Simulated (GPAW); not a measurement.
# TiSe2 (model structure): what the settings do to the optical spectrum

How far do the settings move the optical read-outs of TiSe2 (model structure)? The cell was made here by substitution or stacking, whether or not such a phase is known. The cell given below was relaxed beforehand with the unnamed code.

Calculated with GPAW 26.7.0; DFT, PBE, plane-wave PAW (GPAW data sets), scalar-relativistic, RPA, optical limit.

## (1) The starting structure

The cell holds 3 atoms: 2 Se and 1 Ti. Cell: a = 3.537 Å, b = 3.537 Å, c = 19.415 Å, α = 90.0°, β = 90.0°, γ = 60.0°. All Te replaced by Se in a single layer of TiTe2. Vacuum lies along c.

## (2) Ground state

The self-consistent density comes first; it also tells whether there is a gap, which decides the occupations and the need for a Drude term.

This step: DFT, PBE, plane-wave PAW (GPAW data sets), scalar-relativistic, ground state (GPAW 26.7.0).

Input file gs.py:

```python
from ase import Atoms
from ase.dft.bandgap import bandgap
from gpaw import GPAW, PW, FermiDirac

atoms = Atoms(['Se', 'Se', 'Ti'],
              cell=[[3.53699601, 0.00000000, 0.00000000],
                    [1.76849801, 3.06312839, 0.00000000],
                    [0.00000000, 0.00000000, 19.41534880]],
              scaled_positions=[[1.00000000, 0.00000000, 0.57984641],
                                [0.66666667, 0.66666667, 0.42015359],
                                [0.33333333, 0.33333333, 0.50000000]],
              pbc=[True, True, False])
atoms.calc = GPAW(mode=PW(400), xc='PBE', kpts={'size': (7, 7, 1), 'gamma': True},
                  occupations=FermiDirac(0.05), maxiter=150, txt='gs.txt')
print('energy (eV)', atoms.get_potential_energy())
print('Fermi level (eV)', atoms.calc.get_fermi_level())
print('valence electrons', atoms.calc.get_number_of_electrons())
print('gap (eV)', bandgap(atoms.calc, output=None)[0])
print('direct gap (eV)', bandgap(atoms.calc, direct=True, output=None)[0])
atoms.calc.write('gs.gpw')
```

On the command line:

```
$ OMP_NUM_THREADS=1 python gs.py
```

Numbers of over 12 decimals in the logs are rounded to 6 here.

The log of the run:

```text
__  _  _
 | _ |_)|_||  |
 |__||  | ||/\| - 26.7.0

Versions:
  Python: 3.12.14
  ASE:    3.29.0
  Numpy:  2.5.5
  Scipy:  1.18.1
  Libxc:  7.0.0

Input parameters:
  mode=PW(ecut=400.0),
  kpts=MonkhorstPack(size=(7, 7, 1), gamma=True),
  maxiter=150,
  occupations=Occupations(name='fermi-dirac', width=0.05, fixmagmom=False),
  xc=XC(name='PBE')

Diagonalizing LCAO Hamiltonian
Converting LCAO to pw mode

           Se

[...]
|          0 |       -59.397 |     2.000 |
|        ... |               |           |
|          2 |       -35.611 |     2.000 |
|          3 |       -35.611 |     2.000 |
[...]
|         17 |         2.845 |     0.000 |
|         18 |         3.321 |     0.000 |

No gap
No difference between direct/indirect transitions
vacuum-level: 3.597  # V

--- standard output ---
energy (eV) -16.932822
Fermi level (eV) -1.769849
valence electrons 24.0
gap (eV) 0.0
direct gap (eV) 0.0
[key lines of the parts left out:]
Converged in 12 steps
Free energy:     -16.936995
dipole moment: (-19.718342, -11.384390, 0.000143)  # |e|*Ang
```

Wall time 33 s (1 thread of Arm Neoverse V2, shared host); peak memory 0.21 GiB.

This step gave:

```
energy       : -16.93 eV
Fermi energy : -1.770 eV
electrons    : 24
```

There are states at the Fermi level within the smearing, so the occupations stay smeared and the carriers get a Drude term.

## (3) Bands for the response

The response needs many more empty bands than the density does.

This step: DFT, PBE, plane-wave PAW (GPAW data sets), scalar-relativistic, bands at fixed density (GPAW 26.7.0).

Input file nscf.py:

```python
from ase.dft.bandgap import bandgap
from gpaw import GPAW, FermiDirac

calc = GPAW('gs.gpw').fixed_density(kpts={'size': (24, 24, 1), 'gamma': True}, nbands=37, convergence={'bands': 31},
                                    occupations=FermiDirac(0.05), txt='nscf.txt')
print('gap (eV)', bandgap(calc, output=None)[0])
print('direct gap (eV)', bandgap(calc, direct=True, output=None)[0])
calc.write('full.gpw', mode='all')
```

On the command line:

```
$ OMP_NUM_THREADS=1 python nscf.py
```

The log of the run:

```text
Diagonalizing LCAO Hamiltonian
Converting LCAO to pw mode
convergence criteria:
- Maximum integral of absolute [eigenst]ate change: 4e-08 eV^2 / valence electron
maximum number of iterations: 150

SCF iterations
|iter     |      energy | eigst |  dens |
|iter:   1||             | +2.54 |       |
|iter:   2||             | +1.20 |       |
|iter:   3||             | +0.19 |       |
[...]
|iter:   9||             | -5.81 |       |
|iter:  10||             | -6.65 |       |
|iter:  11||             | -7.41c|       |
SCF steps: 11
  __  _  _
 | _ |_)|_||  |
 |__||  | ||/\| - 26.7.0

Versions:
  Python: 3.12.14
  ASE:    3.29.0
  Numpy:  2.5.5
  Scipy:  1.18.1
  Libxc:  7.0.0

Input parameters:
  mode=PW(ecut=400.0),
  convergence={'bands': 31},
  gpts=array([18, 18, 90]),
  kpts=MonkhorstPack(size=(24, 24, 1), gamma=True),
  maxiter=150,
  nbands=37,
  occupations=Occupations(name='fermi-dirac', width=0.05, fixmagmom=False),
  parallel={},
  xc=XC(name='PBE')

--- standard output ---
gap (eV) 0.0
direct gap (eV) 0.0
```

The job ended after 10 min (1 thread; peak memory 1.1 GiB).

## (4) Dielectric function, RPA

Transitions between filled and empty bands, summed over the zone, give the optical response, so mesh, band count and broadening shape it.

The induced potential is part of this response.

This step: DFT, PBE, plane-wave PAW (GPAW data sets), scalar-relativistic, RPA, optical limit (GPAW 26.7.0).

Input file df.py:

```python
from gpaw.response.df import DielectricFunction

df = DielectricFunction('full.gpw', frequencies={'type': 'nonlinear', 'domega0': 0.03, 'omega2': 8},
                        ecut=50,
                        eta=0.1,
                        nbands=31,
                        truncation='2D',
                        rate=0.2,
                        txt='df.txt')
for direction in ['x', 'z']:
    df.get_polarizability(xc='RPA', direction=direction, filename=f'df_{direction}.csv')
```

On the command line:

```
$ OMP_NUM_THREADS=1 python df.py
```

The log of the run:

```text
Using integrator: PointIntegrator
NonLinearFrequencyDescriptor(from 0.000 to 70.925 eV, 507 points)
Nonperiodic BCs:  [False False  True]
Using integrator: PointIntegrator
NonLinearFrequencyDescriptor(from 0.000 to 70.925 eV, 507 points)
Nonperiodic BCs:  [False False  True]
Using integrator: PointIntegrator

Calculating chi0 body with:
    Ground state adapter containing:
    Number of spins: 1
    Number of kpoints: 576
    Number of irreducible kpoints: 290
    Number of completely occupied states: 10
    Number of partially occupied states: 14

[...]
Integral kind: spectral function wings

Calculating drude chi0 with:
    Number of frequency points:507
    Plasma frequency decay rate: 0.2 eV

    Ground state adapter containing:
    Number of spins: 1
    Number of kpoints: 576
    Number of irreducible kpoints: 290
    Number of completely occupied states: 10
    Number of partially occupied states: 14

Symmetries of q_c:
    Direct symmetries (Uq -> q): 1
    Indirect symmetries (TUq -> q): 1
In total 2 allowed symmetries.

290 groups of equivalent kpoints. 49.652778% reduction.

Integral kind: intraband
Plasma frequency:
[[1.3-0.j 0. +0.j 0. +0.j]
 [0. +0.j 1.3-0.j 0. +0.j]
 [0. +0.j 0. +0.j 0. -0.j]]
```

Run time: 1.8 min. Hardware: 1 thread; peak memory 1 GiB.

Numbers from this step:

* strongest absorbance peak: 3.618 eV
* peak absorbance: 13.35 %

Table of absorbance of the free sheet, E ∥ x by photon energy; read off at these points:

photon energy (eV), absorbance of the free sheet, E ∥ x (%) and a bar from the least value:
```
    0.750        3.9 ##
    1.000        7.9 ##############
    1.250       11.8 ##########################
    1.314       12.5 ###########################
    1.500        6.7 ##########
    1.750        4.7 ####
    2.000        3.4 
    2.250        3.8 ##
    2.500        5.6 #######
    2.750        5.2 ######
    3.000        5.5 #######
    3.250        8.2 ###############
    3.500       12.0 ##########################
    3.636       13.3 ##############################
    3.750       12.0 ##########################
    4.000       10.3 #####################
    4.250       10.4 #####################
    4.500       11.0 #######################
    4.750       11.4 ########################
    5.000        9.2 ##################
    5.250        8.9 #################
    5.500        6.9 ###########
    5.750        5.2 ######
    6.000        4.4 ###
    6.250        4.2 ###
    6.500        3.2 
    6.750        3.3 
    7.000        4.3 ###
    7.250        6.0 ########
    7.438        7.4 ############
    7.500        7.3 ############
    7.750        6.3 #########
    8.000        7.7 #############
    8.250        8.3 ###############
    8.500        8.0 ##############
    8.750        9.2 ##################
    9.000        9.5 ###################
    9.250        9.8 ###################
    9.500       11.0 #######################
    9.549       11.0 #######################
    9.750       10.8 #######################
```

The most distinct maxima of the absorbance of the free sheet, E ∥ x lie at 1.31, 3.64, 4.75 and 9.55 eV, the highest at 3.64 eV.

## (5) Fewer bands

Transitions reach only as high as the empty bands summed, and the bands left out also lower the static response.

Changes to df.py since step 4:

```diff
@@ -5,3 +5,3 @@
                         eta=0.1,
-                        nbands=31,
+                        nbands=18,
                         truncation='2D',
@@ -9,3 +9,3 @@
                         txt='df.txt')
-for direction in ['x', 'z']:
+for direction in ['x']:
     df.get_polarizability(xc='RPA', direction=direction, filename=f'df_{direction}.csv')
```

On the command line:

```
$ OMP_NUM_THREADS=1 python df.py
```

The log of the run:

```text
Using integrator: PointIntegrator
NonLinearFrequencyDescriptor(from 0.000 to 64.819 eV, 497 points)
Nonperiodic BCs:  [False False  True]
Using integrator: PointIntegrator
NonLinearFrequencyDescriptor(from 0.000 to 64.819 eV, 497 points)
Nonperiodic BCs:  [False False  True]
Using integrator: PointIntegrator

Calculating chi0 body with:
    Ground state adapter containing:
    Number of spins: 1
    Number of kpoints: 576
    Number of irreducible kpoints: 290
    Number of completely occupied states: 10
    Number of partially occupied states: 14

[...]
Integral kind: spectral function wings

Calculating drude chi0 with:
    Number of frequency points:497
    Plasma frequency decay rate: 0.2 eV

    Ground state adapter containing:
    Number of spins: 1
    Number of kpoints: 576
    Number of irreducible kpoints: 290
    Number of completely occupied states: 10
    Number of partially occupied states: 14

Symmetries of q_c:
    Direct symmetries (Uq -> q): 1
    Indirect symmetries (TUq -> q): 1
In total 2 allowed symmetries.

290 groups of equivalent kpoints. 49.652778% reduction.

Integral kind: intraband
Plasma frequency:
[[1.3-0.j 0. +0.j 0. +0.j]
 [0. +0.j 1.3-0.j 0. +0.j]
 [0. +0.j 0. +0.j 0. -0.j]]
```

Run time: 56 s. Hardware: 1 thread; peak memory 0.98 GiB.

Read-outs, printed or worked out from the files:

| Property | Result |
| --- | --- |
| strongest absorbance peak | 3.620 eV |
| peak absorbance | 13.47 % |

The runs together. Absorbance of the free sheet against photon energy; read off at these points:

```tsv
photon energy (eV)	base run (%)	fewer bands (%)
0.80	4.42	4.42
1.00	7.91	7.93
1.20	11.8	11.9
1.31	12.4	12.6
1.40	10.5	10.7
1.60	4.74	4.83
1.80	5.14	5.27
2.00	3.37	3.46
2.20	3.67	3.73
2.40	5.06	5.13
2.60	5.75	5.81
2.80	5.28	5.36
3.00	5.51	5.58
3.20	7.60	7.64
3.40	10.1	10.1
3.60	13.3	13.4
3.64	13.3	13.4
3.80	11.7	11.8
4.00	10.3	10.4
4.20	10.4	10.7
4.40	10.8	11.0
4.60	10.9	11.2
4.75	11.4	11.8
4.80	11.0	11.4
5.00	9.23	9.53
5.20	8.69	8.82
5.40	8.20	8.25
5.60	6.22	6.19
5.80	4.89	-
6.00	4.40	-
6.20	4.26	-
6.40	3.53	-
6.60	3.04	-
6.80	3.46	-
7.00	4.34	-
7.20	5.47	-
7.40	7.28	-
7.44	7.36	-
7.60	7.16	-
7.80	6.35	-
8.00	7.71	-
8.20	7.96	-
8.40	8.32	-
8.60	8.60	-
8.80	9.15	-
9.00	9.45	-
9.20	9.62	-
9.40	10.5	-
9.55	11.0	-
9.60	11.0	-
9.80	10.7	-
```

The strongest peak stays at 3.62 eV, at about the same cost with the bands' step included (this step alone took 56 s, against 1.8 min). The two runs hold different numbers of directions, so their times don't compare closely.

## (6) Local-field cutoff, 15 eV

The size of the dielectric matrix is changed.

Input file df.py:

```python
from gpaw.response.df import DielectricFunction

df = DielectricFunction('full.gpw', frequencies={'type': 'nonlinear', 'domega0': 0.03, 'omega2': 8},
                        ecut=15,
                        eta=0.1,
                        nbands=31,
                        truncation='2D',
                        rate=0.2,
                        txt='df.txt')
for direction in ['z']:
    df.get_polarizability(xc='RPA', direction=direction, filename=f'df_{direction}.csv')
```

On the command line:

```
$ OMP_NUM_THREADS=1 python df.py
```

The log of the run:

```text
Using integrator: PointIntegrator
NonLinearFrequencyDescriptor(from 0.000 to 70.925 eV, 507 points)
Nonperiodic BCs:  [False False  True]
Using integrator: PointIntegrator
NonLinearFrequencyDescriptor(from 0.000 to 70.925 eV, 507 points)
Nonperiodic BCs:  [False False  True]
Using integrator: PointIntegrator

Calculating chi0 body with:
    Ground state adapter containing:
    Number of spins: 1
    Number of kpoints: 576
    Number of irreducible kpoints: 290
    Number of completely occupied states: 10
    Number of partially occupied states: 14

[...]
Integral kind: spectral function wings

Calculating drude chi0 with:
    Number of frequency points:507
    Plasma frequency decay rate: 0.2 eV

    Ground state adapter containing:
    Number of spins: 1
    Number of kpoints: 576
    Number of irreducible kpoints: 290
    Number of completely occupied states: 10
    Number of partially occupied states: 14

Symmetries of q_c:
    Direct symmetries (Uq -> q): 1
    Indirect symmetries (TUq -> q): 1
In total 2 allowed symmetries.

290 groups of equivalent kpoints. 49.652778% reduction.

Integral kind: intraband
Plasma frequency:
[[1.3-0.j 0. +0.j 0. +0.j]
 [0. +0.j 1.3-0.j 0. +0.j]
 [0. +0.j 0. +0.j 0. -0.j]]
```

The job ended after 98 s (1 thread; peak memory 0.36 GiB).

The local-field cutoff is low, so local fields may not be converged.

The Im polarisability per area has structure finer than the step of the table below, so its rows give means over 0.25 eV, whole bins alone (the curve runs from 0.619 to 9.96 eV). Peaks (eV: height): base run 6.021: 0.0871, 7.210: 0.0980, 7.788: 0.121; local-field cutoff, 15 eV 6.021: 0.0859, 7.210: 0.0910, 7.788: 0.117.

The runs together. Im polarisability per area against photon energy; means over each step:

```tsv
photon energy (eV)	base run (Å)	local-field cutoff, 15 eV (Å)
0.75	4.2e-4	4.4e-4
1.00	6.3e-4	6.7e-4
1.25	9.1e-4	9.9e-4
1.50	0.00122	0.00157
1.75	0.00207	0.00297
2.00	0.00347	0.00466
2.25	0.00943	0.0112
2.50	0.00956	0.0107
2.75	0.00648	0.00731
3.00	0.00539	0.00612
3.25	0.00539	0.00608
3.50	0.00704	0.00776
3.75	0.00892	0.00981
4.00	0.0100	0.0106
4.25	0.0101	0.0101
4.50	0.00932	0.00922
4.75	0.00914	0.00923
5.00	0.00993	0.0101
5.25	0.0109	0.0114
5.50	0.0146	0.0150
5.75	0.0253	0.0256
6.00	0.0737	0.0728
6.25	0.0661	0.0644
6.50	0.0556	0.0531
6.75	0.0553	0.0535
7.00	0.0777	0.0754
7.25	0.0914	0.0848
7.50	0.0781	0.0747
7.75	0.110	0.107
8.00	0.104	0.0955
8.25	0.0890	0.0813
8.50	0.0766	0.0709
8.75	0.0698	0.0638
9.00	0.0648	0.0590
9.25	0.0696	0.0653
9.50	0.0904	0.0902
9.75	0.126	0.120
```

## (7) Broadening, 0.02 eV

The broadening is typed; it stands in for lifetimes and for the finite mesh, and it sets peak heights.

Input file df.py:

```python
from gpaw.response.df import DielectricFunction

df = DielectricFunction('full.gpw', frequencies={'type': 'nonlinear', 'domega0': 0.03, 'omega2': 8},
                        ecut=50,
                        eta=0.02,
                        nbands=31,
                        truncation='2D',
                        rate=0.2,
                        txt='df.txt')
for direction in ['x']:
    df.get_polarizability(xc='RPA', direction=direction, filename=f'df_{direction}.csv')
```

On the command line:

```
$ OMP_NUM_THREADS=1 python df.py
```

The log of the run:

```text
Using integrator: PointIntegrator
NonLinearFrequencyDescriptor(from 0.000 to 70.925 eV, 507 points)
Nonperiodic BCs:  [False False  True]
Using integrator: PointIntegrator
NonLinearFrequencyDescriptor(from 0.000 to 70.925 eV, 507 points)
Nonperiodic BCs:  [False False  True]
Using integrator: PointIntegrator

Calculating chi0 body with:
    Ground state adapter containing:
    Number of spins: 1
    Number of kpoints: 576
    Number of irreducible kpoints: 290
    Number of completely occupied states: 10
    Number of partially occupied states: 14

[...]
Integral kind: spectral function wings

Calculating drude chi0 with:
    Number of frequency points:507
    Plasma frequency decay rate: 0.2 eV

    Ground state adapter containing:
    Number of spins: 1
    Number of kpoints: 576
    Number of irreducible kpoints: 290
    Number of completely occupied states: 10
    Number of partially occupied states: 14

Symmetries of q_c:
    Direct symmetries (Uq -> q): 1
    Indirect symmetries (TUq -> q): 1
In total 2 allowed symmetries.

290 groups of equivalent kpoints. 49.652778% reduction.

Integral kind: intraband
Plasma frequency:
[[1.3-0.j 0. +0.j 0. +0.j]
 [0. +0.j 1.3-0.j 0. +0.j]
 [0. +0.j 0. +0.j 0. -0.j]]
```

Run time: 1.8 min. Hardware: 1 thread; peak memory 1 GiB.

The sum runs over mesh points 0.09 Å⁻¹ apart with no interpolation, so peaks are partly noise of the mesh, and the Drude plasma energy, a sum over the Fermi surface, isn't converged.

(Part 1 of 2 ends here.)

[Machine, clock and banner lines and Python warnings are left out of the logs.]

[Logs are printed without paths, hosts, clocks, repeated set-up lines and the standing remarks that a program may print on its own settings, such as how far it seeks lower states.]

[Hosts, paths, dates, database ids (printed as entryN), source tags and the programs' standing remarks are cut or masked in the printed files.]
